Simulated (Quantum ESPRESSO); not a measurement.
# Bands by layer and vacuum level of monolayer CrBr2, part 5 of 6

Wanted: the bands by layer, the work function or ionisation potential, and valence spectra of monolayer CrBr2.

Quantum ESPRESSO 7.5; DFT, PBEsol, plane waves, ultrasoft GBRV pseudopotentials, scalar-relativistic.

So far. Step 2 (The crystal that the slab is cut from): This run is spin-polarised, with a net moment of 4.00 μB a cell.

## (6) Projected DOS and spectra (continued)

Shapes are the site's partial DOS without matrix elements, which overweights lines from ligand s bands. Emission peaks, by row:

| line | energy (eV) | height (%) |
| --- | --- | --- |
| Br K-beta valence | -3.733 | 100 |
| Br K-beta valence, E along x | -3.683 | 103.8 |
| Br K-beta valence, E along y | -4.083 | 98.61 |
| Br K-beta valence, E along z | -3.433 | 101 |
| Br L3-N1 | -15.53 | 100 |
| Cr L-alpha | -3.733 | 17.81 |
| Cr L-alpha | -1.033 | 100 |

The broadened DOS, unweighted empty DOS by E, zero at the valence-band maximum; read off at these points:

| E (eV) | broadened DOS, unweighted empty DOS (states/eV/cell) |
| --- | --- |
| -0.96 | 0 |
| -0.76 | 0 |
| -0.66 | 0 |
| -0.46 | 2.6e-5 |
| -0.36 | 1.6e-4 |
| -0.16 | 0.00356 |
| 0.04 | 0.0393 |
| 0.14 | 0.102 |
| 0.34 | 0.421 |
| 0.44 | 0.686 |
| 0.64 | 1.22 |
| 0.74 | 1.36 |
| 0.84 | 1.36 |
| 0.94 | 1.23 |
| 1.14 | 0.778 |
| 1.24 | 0.612 |
| 1.44 | 0.591 |
| 1.64 | 0.927 |
| 1.74 | 1.20 |
| 1.94 | 1.91 |
| 2.04 | 2.34 |
| 2.24 | 3.34 |
| 2.34 | 3.82 |
| 2.54 | 4.34 |
| 2.74 | 4.03 |
| 2.84 | 3.63 |
| 3.04 | 2.53 |
| 3.14 | 1.92 |
| 3.34 | 0.918 |
| 3.54 | 0.498 |
| 3.64 | 0.498 |
| 3.84 | 0.761 |
| 3.94 | 0.974 |
| 4.14 | 1.50 |
| 4.34 | 2.10 |
| 4.44 | 2.39 |
| 4.64 | 2.89 |
| 4.74 | 3.07 |
| 4.94 | 3.26 |

The spectra weight each projected shell by its atomic cross section (Dirac–Hartree–Slater) and angular factor, for unpolarised light with the analyser at 54.7° from the beam. Broadening, on top of any smearing of the DOS itself: a Gaussian of 0.1 eV and a Lorentzian of 0.1 eV plus 0.08 times the binding energy (full widths). Each atom is damped by exp[−depth/(λ cos θ)], θ = 30° from the normal, λ from the universal curve. Curves are cut 10 eV under the photon energy, above any shell that the free atom's threshold puts out of reach, or at the lower edge of the window: 11.2 eV at 21.2 eV, 18 eV at 60 eV, 18 eV at 400 eV, 18 eV at 1486.7 eV and 18 eV at 5950 eV. A star in tables and legends marks shells that hold the states left over by the projection (0.9 % of the filled ones), a stand-in for orbitals that the files don't project on. Dipole terms alone, which is rough above 3 keV; no background, satellites or final-state effects.

Share of each shell in the spectrum's area (%), by photon energy:

| shell | 21.2 eV | 60 eV | 400 eV | 1486.7 eV | 5950 eV |
| --- | --- | --- | --- | --- | --- |
| Br 4s | 0.0 | 6.0 | 20.3 | 31.7 | 52.0 |
| Br 4p | 80.4 | 10.5 | 46.7 | 62.4 | 46.6 |
| Cr 3d | 19.6 | 83.2 | 32.4 | 5.2 | 0.5 |

Cross sections used, in Mb an electron:

| shell | 21.2 eV | 60 eV | 400 eV | 1486.7 eV | 5950 eV |
| --- | --- | --- | --- | --- | --- |
| Br 4s | - | 0.093 | 0.011 | 0.0013 | 7.8e-5 |
| Br 4p | 3.2 | 0.057 | 0.0092 | 8.7e-4 | 2.4e-5 |
| Cr 3d | 1.9 | 1.2 | 0.015 | 1.7e-4 | 6.2e-7 |

## (7) Bands by layer

The bands are solved at chosen points on the fixed potential, and their plane-wave coefficients give each state's share by layer.

bands.in reads:

```
&control
  calculation = 'bands'
  prefix = 'pes'
  outdir = './tmp'
  pseudo_dir = './pp'
  verbosity = 'high'
/
&system
  ibrav = 0
  nat = 3
  ntyp = 2
  ecutwfc = 40.0
  ecutrho = 200.0
  occupations = 'smearing'
  nbnd = 23
  smearing = 'fd'
  degauss = 0.00367
  nspin = 2
  starting_magnetization(2) = 0.214
/
&electrons
  conv_thr = 1.8e-08
  mixing_beta = 0.3
  electron_maxstep = 120
  mixing_mode = 'local-TF'
  diago_full_acc = .true.
/
ATOMIC_SPECIES
Br 79.9040 br_pbesol_v1.4.uspp.F.UPF
Cr 51.9961 cr_pbesol_v1.5.uspp.F.UPF
CELL_PARAMETERS angstrom
 4.168370150 0.000000000 0.000000000
 2.559700230 3.289869460 0.000000000
 0.000000000 0.000000000 18.016079260
ATOMIC_POSITIONS crystal
Br 0.531366710 0.531365790 0.578877550
Cr 0.902949810 0.902950450 0.500000350
Br 0.274530790 0.274531060 0.421122100
K_POINTS crystal
50
 0.50000000 0.00000000 0.00000000 1
 0.46428571 0.00000000 0.00000000 1
 0.42857143 0.00000000 0.00000000 1
 0.39285714 0.00000000 0.00000000 1
 0.35714286 0.00000000 0.00000000 1
 0.32142857 0.00000000 0.00000000 1
 ! [... 42 more points ...]
 0.04166667 -0.04166667 0.00000000 1
 0.02083333 -0.02083333 0.00000000 1
```

On the command line:

```bash
OMP_NUM_THREADS=1 mpirun -n 4 pw.x -nk 4 -in bands.in > bands.out
```

What it wrote:

```text
[banner, memory and clock lines left out]
Program PWSCF v.7.5 starts

          URL

     Atomic positions and unit cell read from directory:
     ./tmp/pes.save/

     G-vector sticks info

     bravais-lattice index     =            0
     lattice parameter (alat)  =       7.8771  a.u.
     unit-cell volume          =    1667.2542 (a.u.)^3
     number of atoms/cell      =            3
     number of atomic types    =            2
     number of electrons       =        28.00
     number of Kohn-Sham states=           23
     kinetic-energy cutoff     =      40.0000  Ry
     charge density cutoff     =     200.0000  Ry
     Exchange-correlation= SLA  PW   PSX  PSC
                           (   1   4  10   8   0   0   0)

     celldm(1)=   7.877078  celldm(2)=   0.000000  celldm(3)=   0.000000
     celldm(4)=   0.000000  celldm(5)=   0.000000  celldm(6)=   0.000000

     crystal axes: (cart. coord. in units of alat)
               a(1) = (   1.000000   0.000000   0.000000 )
               a(2) = (   0.614077   0.789246   0.000000 )
               a(3) = (   0.000000   0.000000   4.322092 )

     reciprocal axes: (cart. coord. in units 2 pi/alat)
               b(1) = (  1.000000 -0.778055  0.000000 )
               b(2) = (  0.000000  1.267032  0.000000 )
               b(3) = (  0.000000  0.000000  0.231369 )

     PseudoPot. # 1 for Br read from file:
     ./pp/br_pbesol_v1.4.uspp.F.UPF
     Pseudo is Ultrasoft + core correction, Zval =  7.0
     Generated by new atomic code, or converted to UPF format
     Using radial grid of  879 points,  6 beta functions with:
                l(1) =   0
                l(2) =   0
                l(3) =   1
                l(4) =   1
                l(5) =   2
                l(6) =   2
     Q(r) pseudized with  8 coefficients,  rinner =    1.200   1.200   1.200
                                                       1.200   1.200

     PseudoPot. # 2 for Cr read from file:
     ./pp/cr_pbesol_v1.5.uspp.F.UPF
     Pseudo is Ultrasoft + core correction, Zval = 14.0
     Generated by new atomic code, or converted to UPF format
     Using radial grid of  857 points,  6 beta functions with:
                l(1) =   0
                l(2) =   0
                l(3) =   1
                l(4) =   1
                l(5) =   2
                l(6) =   2
     Q(r) pseudized with  8 coefficients,  rinner =    0.950   0.950   0.950
                                                       0.950   0.950

     atomic species   valence    mass     pseudopotential
     Br                7.00    79.90400     Br( 1.00)
     Cr               14.00    51.99610     Cr( 1.00)

     Starting magnetic structure
     atomic species   magnetization
     Br              0.000
     Cr              0.214

     No symmetry found

                                    s                        frac. trans.

      isym =  1     identity

 cryst.   s( 1) = (     1          0          0      )
                  (     0          1          0      )
                  (     0          0          1      )

 cart.    s( 1) = (  1.0000000 -0.0000000  0.0000000 )
                  (  0.0000000  1.0000000  0.0000000 )
                  (  0.0000000  0.0000000  1.0000000 )

   Cartesian axes

     site n.     atom                  positions (alat units)
         1        Br     tau(   1) = (   0.8576662   0.4193783   2.5019620  )
         2        Cr     tau(   2) = (   1.4574309   0.7126500   2.1610475  )
         3        Br     tau(   3) = (   0.4431140   0.2166725   1.8201285  )

   Crystallographic axes

     site n.     atom                  positions (cryst. coord.)
         1        Br     tau(   1) = (  0.5313667  0.5313658  0.5788776  )
         2        Cr     tau(   2) = (  0.9029498  0.9029504  0.5000003  )
         3        Br     tau(   3) = (  0.2745308  0.2745311  0.4211221  )

     number of k points=    50  Fermi-Dirac smearing, width (Ry)=  0.0037
                       cart. coord. in units 2pi/alat
        k(    1) = (   0.5000000  -0.3890276   0.0000000), wk =   0.0200000
        k(    2) = (   0.4642857  -0.3612399   0.0000000), wk =   0.0200000
        k(    3) = (   0.4285714  -0.3334523   0.0000000), wk =   0.0200000
        k(    4) = (   0.3928571  -0.3056646   0.0000000), wk =   0.0200000
        k(    5) = (   0.3571429  -0.2778769   0.0000000), wk =   0.0200000
        k(    6) = (   0.3214286  -0.2500892   0.0000000), wk =   0.0200000
        k(    7) = (   0.2857143  -0.2223015   0.0000000), wk =   0.0200000
        k(    8) = (   0.2500000  -0.1945138   0.0000000), wk =   0.0200000
        k(    9) = (   0.2142857  -0.1667261   0.0000000), wk =   0.0200000
        k(   10) = (   0.1785714  -0.1389384   0.0000000), wk =   0.0200000
        k(   11) = (   0.1428571  -0.1111507   0.0000000), wk =   0.0200000
        k(   12) = (   0.1071429  -0.0833631   0.0000000), wk =   0.0200000
        k(   13) = (   0.0714286  -0.0555754   0.0000000), wk =   0.0200000
        k(   14) = (   0.0357143  -0.0277877   0.0000000), wk =   0.0200000
        k(   15) = (   0.0000000   0.0000000   0.0000000), wk =   0.0200000
        k(   16) = (   0.0416667   0.0203740   0.0000000), wk =   0.0200000
[...]
cryst. coord.
[...]
k(   43) = (   0.1666667  -0.1666667   0.0000000), wk =   0.0200000
        k(   44) = (   0.1458333  -0.1458333   0.0000000), wk =   0.0200000
        k(   45) = (   0.1250000  -0.1250000   0.0000000), wk =   0.0200000
        k(   46) = (   0.1041667  -0.1041667   0.0000000), wk =   0.0200000
        k(   47) = (   0.0833333  -0.0833333   0.0000000), wk =   0.0200000
        k(   48) = (   0.0625000  -0.0625000   0.0000000), wk =   0.0200000
        k(   49) = (   0.0416667  -0.0416667   0.0000000), wk =   0.0200000
        k(   50) = (   0.0208333  -0.0208333   0.0000000), wk =   0.0200000

     Dense  grid:    79697 G-vectors     FFT dimensions: (  36,  36, 160)

     Smooth grid:    56905 G-vectors     FFT dimensions: (  32,  32, 144)

     Dynamical RAM for                 wfc:       2.50 MB

     Dynamical RAM for     wfc (w. buffer):       2.50 MB

     Dynamical RAM for           str. fact:       2.43 MB

     Dynamical RAM for           local pot:       0.00 MB

     Dynamical RAM for          nlocal pot:       5.87 MB

     Dynamical RAM for                qrad:       2.27 MB

     Dynamical RAM for          rho,v,vnew:      16.79 MB

     Dynamical RAM for           G-vectors:       4.99 MB

     Dynamical RAM for          h,s,v(r/c):       0.10 MB

     Dynamical RAM for          <psi|beta>:       0.02 MB

     Dynamical RAM for                 psi:       5.00 MB

[...]
Computing kpt #:    20  of    25 on this pool

     Computing kpt #:    21  of    25 on this pool

     Computing kpt #:    22  of    25 on this pool

     Computing kpt #:    23  of    25 on this pool

     Computing kpt #:    24  of    25 on this pool

     Computing kpt #:    25  of    25 on this pool

     ethr =  6.43E-11,  avg # of iterations = 93.8

     End of band structure calculation

 ------ SPIN UP ------------

          k = 0.5000-0.3890 0.0000 (  7136 PWs)   bands (ev):

   -73.9635 -45.5732 -45.5628 -45.2352 -16.9830 -16.8299  -7.4452  -6.4438
    -5.6544  -5.3619  -5.2530  -4.6103  -2.7458  -2.6271  -2.4303  -1.4889
    -0.4997   2.4558   2.5961   4.9987   5.3691   5.7566   6.1172

          k = 0.4643-0.3612 0.0000 (  7140 PWs)   bands (ev):

   -73.9635 -45.5730 -45.5628 -45.2352 -16.9926 -16.8303  -7.4183  -6.4438
    -5.6747  -5.3547  -5.2322  -4.6120  -2.7374  -2.6207  -2.4260  -1.4967
    -0.5155   2.4519   2.6376   4.9647   5.2679   5.6616   6.0033

          k = 0.4286-0.3335 0.0000 (  7140 PWs)   bands (ev):

   -73.9635 -45.5726 -45.5629 -45.2352 -17.0197 -16.8323  -7.3388  -6.4427
    -5.7270  -5.3404  -5.1737  -4.6129  -2.7156  -2.6028  -2.4119  -1.5196
    -0.5607   2.4634   2.7351   4.8393   5.0310   5.4723   5.8582

          k = 0.3929-0.3057 0.0000 (  7136 PWs)   bands (ev):

   -73.9635 -45.5718 -45.5630 -45.2352 -17.0614 -16.8371  -7.2105  -6.4381
    -5.7971  -5.3272  -5.0902  -4.6019  -2.6887  -2.5772  -2.3859  -1.5564
    -0.6289   2.5072   2.8587   4.5991   4.7643   5.2798   5.7269

          k = 0.3571-0.2779 0.0000 (  7114 PWs)   bands (ev):

   -73.9636 -45.5708 -45.5631 -45.2352 -17.1142 -16.8452  -7.0415  -6.4274
    -5.8719  -5.3199  -4.9963  -4.5662  -2.6650  -2.5493  -2.3470  -1.6045
    -0.7105   2.5811   2.9837   4.3044   4.5019   5.0463   5.6545

          k = 0.3214-0.2501 0.0000 (  7122 PWs)   bands (ev):

   -73.9636 -45.5696 -45.5633 -45.2352 -17.1747 -16.8564  -6.8490  -6.4067
    -5.9341  -5.3217  -4.9004  -4.5007  -2.6487  -2.5255  -2.2992  -1.6586
    -0.7933   2.6689   3.0771   4.0238   4.2441   4.7885   5.6146

          k = 0.2857-0.2223 0.0000 (  7114 PWs)   bands (ev):

   -73.9637 -45.5683 -45.5635 -45.2352 -17.2394 -16.8699  -6.6806  -6.3565
    -5.9551  -5.3318  -4.8025  -4.4151  -2.6396  -2.5123  -2.2526  -1.7093
    -0.8639   2.7343   3.0965   3.7940   3.9979   4.5558   5.5556

          k = 0.2500-0.1945 0.0000 (  7114 PWs)   bands (ev):

   -73.9637 -45.5669 -45.5637 -45.2351 -17.3053 -16.8849  -6.6193  -6.2424
    -5.8917  -5.3431  -4.6987  -4.3292  -2.6367  -2.5141  -2.2229  -1.7411
    -0.9085   2.7115   3.0309   3.6197   3.7691   4.3956   5.4564

          k = 0.2143-0.1667 0.0000 (  7090 PWs)   bands (ev):

[...]
-0.9153   2.5524   2.9219   3.4584   3.5618   4.3300   5.3302

          k = 0.1786-0.1389 0.0000 (  7087 PWs)   bands (ev):

[...]
-0.8769   2.3069   2.7697   3.2914   3.3805   4.3158   5.1861

          k = 0.1429-0.1112 0.0000 (  7081 PWs)   bands (ev):

[...]
-0.7940   2.0378   2.5777   3.1364   3.2288   4.2924   5.0204

          k = 0.1071-0.0834 0.0000 (  7080 PWs)   bands (ev):

[...]
-0.6782   1.7845   2.3727   3.0090   3.1084   4.2478   4.8378

          k = 0.0714-0.0556 0.0000 (  7077 PWs)   bands (ev):

[...]
-0.5540   1.5775   2.1871   2.9162   3.0204   4.2005   4.6635

          k = 0.0357-0.0278 0.0000 (  7065 PWs)   bands (ev):

[...]
-0.4557   1.4419   2.0545   2.8601   2.9665   4.1668   4.5387

          k = 0.0000 0.0000 0.0000 (  7077 PWs)   bands (ev):

[...]
-0.4178   1.3946   2.0058   2.8414   2.9483   4.1548   4.4937

          k = 0.0417 0.0204 0.0000 (  7059 PWs)   bands (ev):

[...]
-0.4197   1.4312   2.0860   2.8604   2.9610   4.1664   4.4722

          k = 0.0833 0.0407 0.0000 (  7061 PWs)   bands (ev):

[...]
k = 0.1250 0.0611 0.0000 (  7048 PWs)   bands (ev):

[...]
k = 0.1667 0.0815 0.0000 (  7076 PWs)   bands (ev):

[...]
k = 0.2083 0.1019 0.0000 (  7090 PWs)   bands (ev):

[...]
k = 0.2500 0.1222 0.0000 (  7100 PWs)   bands (ev):

[...]
k = 0.2917 0.1426 0.0000 (  7104 PWs)   bands (ev):

[...]
k = 0.3333 0.1630 0.0000 (  7104 PWs)   bands (ev):

[...]
k = 0.3750 0.1834 0.0000 (  7104 PWs)   bands (ev):

[...]
k = 0.4167 0.2037 0.0000 (  7112 PWs)   bands (ev):

[...]
k = 0.4583 0.2241 0.0000 (  7106 PWs)   bands (ev):

[...]
k = 0.5000 0.2445 0.0000 (  7112 PWs)   bands (ev):

[...]
k = 0.4792-0.9799 0.0000 (  7109 PWs)   bands (ev):

[...]
k = 0.4583-0.9373 0.0000 (  7113 PWs)   bands (ev):

[...]
------ SPIN DOWN ----------

[...]
k = 0.0000 0.0000 0.0000 (  7077 PWs)   bands (ev):

[...]
k = 0.0417 0.0204 0.0000 (  7059 PWs)   bands (ev):

[...]
k = 0.0833 0.0407 0.0000 (  7061 PWs)   bands (ev):

[...]
k = 0.1250 0.0611 0.0000 (  7048 PWs)   bands (ev):

[...]
k = 0.1667 0.0815 0.0000 (  7076 PWs)   bands (ev):

[...]
k = 0.2083 0.1019 0.0000 (  7090 PWs)   bands (ev):

[...]
k = 0.2500 0.1222 0.0000 (  7100 PWs)   bands (ev):

[...]
k = 0.2917 0.1426 0.0000 (  7104 PWs)   bands (ev):

[...]
k = 0.3333 0.1630 0.0000 (  7104 PWs)   bands (ev):

[...]
k = 0.3750 0.1834 0.0000 (  7104 PWs)   bands (ev):

[...]
k = 0.4167 0.2037 0.0000 (  7112 PWs)   bands (ev):

[...]
k = 0.4583 0.2241 0.0000 (  7106 PWs)   bands (ev):

[...]
k = 0.5000 0.2445 0.0000 (  7112 PWs)   bands (ev):

[...]
k = 0.1667-0.3408 0.0000 (  7107 PWs)   bands (ev):

[...]
1.1765   3.7679   3.8304   4.3436   4.6102   4.6326   5.9355

          k = 0.1458-0.2982 0.0000 (  7129 PWs)   bands (ev):

[...]
1.0955   3.5569   3.6595   4.2614   4.3275   4.5858   5.8552

          k = 0.1250-0.2556 0.0000 (  7103 PWs)   bands (ev):

[...]
1.1248   3.2846   3.5272   3.9986   4.0587   4.7373   5.7132

          k = 0.1042-0.2130 0.0000 (  7091 PWs)   bands (ev):

[...]
1.1840   3.0232   3.3760   3.7490   3.8101   4.8086   5.5236

          k = 0.0833-0.1704 0.0000 (  7087 PWs)   bands (ev):

   -70.1395 -42.0232 -42.0107 -41.0156 -17.4211 -16.9177  -6.3824  -5.5268
    -5.0468  -4.7664  -4.2286  -4.1152   0.4348   0.6771   0.7479   1.0417
     1.2494   2.7787   3.2095   3.5352   3.5906   4.7719   5.3554

          k = 0.0625-0.1278 0.0000 (  7083 PWs)   bands (ev):

   -70.1395 -42.0215 -42.0110 -41.0157 -17.4668 -16.9319  -6.4415  -5.3746
    -4.9812  -4.5616  -4.2353  -4.0692   0.3203   0.6788   0.6962   1.1245
     1.3071   2.5640   3.0284   3.3666   3.4130   4.6911   5.2074

          k = 0.0417-0.0852 0.0000 (  7081 PWs)   bands (ev):

   -70.1396 -42.0201 -42.0112 -41.0157 -17.5009 -16.9428  -6.4882  -5.2354
    -4.9901  -4.3163  -4.2772  -4.0282   0.2076   0.6199   0.7248   1.2392
     1.3505   2.3968   2.8421   3.2469   3.2861   4.6146   5.0783

          k = 0.0208-0.0426 0.0000 (  7071 PWs)   bands (ev):

   -70.1396 -42.0193 -42.0114 -41.0157 -17.5220 -16.9497  -6.5179  -5.1306
    -5.0028  -4.3251  -4.1387  -4.0021   0.1194   0.5814   0.7488   1.3522
     1.3768   2.2918   2.6858   3.1758   3.2107   4.5635   4.9801

     XML data file, pseudopotentials, collected wavefunctions

                                        0.00s GPU  (    2198 calls)
```

It took 1.8 min on 4 MPI ranks of Arm Neoverse V1, shared host; 7.4 min of CPU time.

A(k,E), total, spin up over k along the path and E. Zero: valence-band maximum.

Ten even steps from '_' (0.02 eV⁻¹) to '@' (4.25 eV⁻¹), each cell a mean:
```
____________________________________________________________
____________________________________________________________
____________________________________________________________
--::__________--------------------..______..--::..______::--
..::--==--==--..________________..--======::....--==--==::__
::::..........::::..______..::::::::....____________....::::
::::--======--::::--========--::::----================--::::
----==++**++==--::==++++******************++++++**####++--::
@@@@%%####%%%%####**====--------==******##%%%%%%##****%%%%##
____________..--================--..____________________::==
________________..________________________________________..
________::==**%%@@@@##++--..________________________::++##@@
======++++++++++--==++==**##%%%%##==--::::--::..--++**==++--
--==++==::--::______..==------==++**++##**==**@@@@##----..__
@@**======++==******==--++++++++++**--::==**++--....==++++**
::--====++====--::--++++--........::++==::--======++++==--::
======++++::__________..::============%%%%**======++==..____
__..----::--============--........::======..__..----::--====
----..__________________..::--------______--==--..__________
____________________________________________________________
____________________________________________________________
____________________________________________________________
```
Columns: k along the path (Å⁻¹) from 0 to 3.51 (not evenly spaced); rows upwards: E (eV) from -7.43 to 2.71.

A(k,E), total, spin dn over k along the path and E. Zero: valence-band maximum.

Values in eV⁻¹, 12 rows by 16 columns, each cell a mean:
```
2.48 3.42 4.42 3.48 2.48 2.76 2.38 1.75 1.71 2.69 3.93 3.43 3.67 4.87 4.43 2.78
0.94 0.71 0.52 1.11 1.28 1.16 1.12 1.10 1.10 0.95 0.23 0.20 0.24 0.24 0.64 1.25
0.05 0.05 0.06 0.07 0.09 0.08 0.09 0.10 0.10 0.06 0.05 0.05 0.05 0.05 0.06 0.08
0.03 0.03 0.04 0.04 0.04 0.04 0.04 0.04 0.04 0.03 0.03 0.03 0.03 0.03 0.04 0.04
0.03 0.04 0.04 0.05 0.06 0.05 0.04 0.04 0.04 0.03 0.03 0.03 0.03 0.04 0.05 0.06
0.07 0.09 0.14 0.20 0.29 0.20 0.14 0.09 0.08 0.07 0.07 0.07 0.07 0.10 0.17 0.27
1.40 1.85 2.19 2.91 3.15 3.09 2.38 2.24 2.24 1.82 1.54 1.28 1.88 2.51 2.55 3.14
2.48 1.78 2.02 2.35 2.17 2.08 2.11 2.20 2.20 2.42 1.76 2.06 1.60 1.04 2.19 2.17
1.58 2.11 2.17 0.66 0.32 0.54 1.20 1.15 1.12 1.38 2.55 2.15 2.04 2.56 1.48 0.37
1.26 0.98 0.34 0.72 0.94 0.93 1.02 1.14 1.16 1.12 0.91 1.21 1.20 0.63 0.45 0.89
0.12 0.06 0.04 0.04 0.04 0.04 0.05 0.07 0.08 0.06 0.05 0.08 0.08 0.04 0.04 0.04
0.03 0.02 0.02 0.02 0.02 0.02 0.02 0.02 0.02 0.02 0.02 0.02 0.02 0.02 0.02 0.02
```
Columns: k along the path (Å⁻¹) from 0 to 3.51 (not evenly spaced); rows upwards: E (eV) from -7.43 to 2.71.

A(k,E), top over k along the path and E. Zero: valence-band maximum.

Values in eV⁻¹, 12 rows by 16 columns, each cell a mean:
```
0.14 0.32 0.56 0.53 0.40 0.35 0.21 0.13 0.13 0.24 0.36 0.28 0.34 0.58 0.63 0.45
0.19 0.12 0.08 0.18 0.33 0.31 0.28 0.28 0.27 0.15 0.04 0.05 0.06 0.04 0.10 0.27
0.17 0.20 0.23 0.27 0.20 0.19 0.20 0.21 0.22 0.25 0.21 0.18 0.16 0.21 0.26 0.23
0.19 0.20 0.23 0.23 0.23 0.24 0.22 0.16 0.15 0.16 0.16 0.19 0.25 0.25 0.24 0.23
0.19 0.28 0.35 0.35 0.25 0.22 0.14 0.12 0.12 0.21 0.21 0.19 0.20 0.32 0.38 0.29
0.05 0.06 0.09 0.14 0.25 0.20 0.17 0.15 0.13 0.06 0.04 0.04 0.05 0.06 0.11 0.22
0.79 0.98 1.35 1.93 2.21 2.09 1.55 1.43 1.32 0.91 0.63 0.55 0.71 1.21 1.59 2.17
1.52 1.27 1.20 1.16 0.91 0.91 1.21 1.29 1.38 1.53 1.28 1.47 1.45 1.03 1.28 0.96
1.03 1.21 1.29 0.62 0.50 0.68 0.90 0.80 0.73 1.06 1.57 1.33 1.18 1.42 0.93 0.50
0.73 0.81 0.42 0.47 0.52 0.52 0.59 0.69 0.72 0.77 0.86 0.86 0.83 0.61 0.41 0.50
0.32 0.07 0.03 0.03 0.03 0.03 0.05 0.13 0.18 0.08 0.05 0.16 0.18 0.04 0.03 0.03
0.02 0.02 0.01 0.01 0.01 0.01 0.01 0.02 0.02 0.02 0.02 0.02 0.02 0.01 0.01 0.01
```
Columns: k along the path (Å⁻¹) from 0 to 3.51 (not evenly spaced); rows upwards: E (eV) from -7.43 to 2.71.

[end of part 5 of 6]

[Logs are printed without paths, hosts, clocks, repeated set-up lines and the standing remarks that a program may print on its own settings, such as how far it seeks lower states.]

[Hosts, paths, dates, database ids (printed as entryN), source tags and the programs' standing remarks are cut or masked in the printed files.]

[Maps of the electrostatic potential energy from the unnamed code leave out the sawtooth potential of an applied field or a dipole correction, so their vacuum need not be flat; work functions include it.]
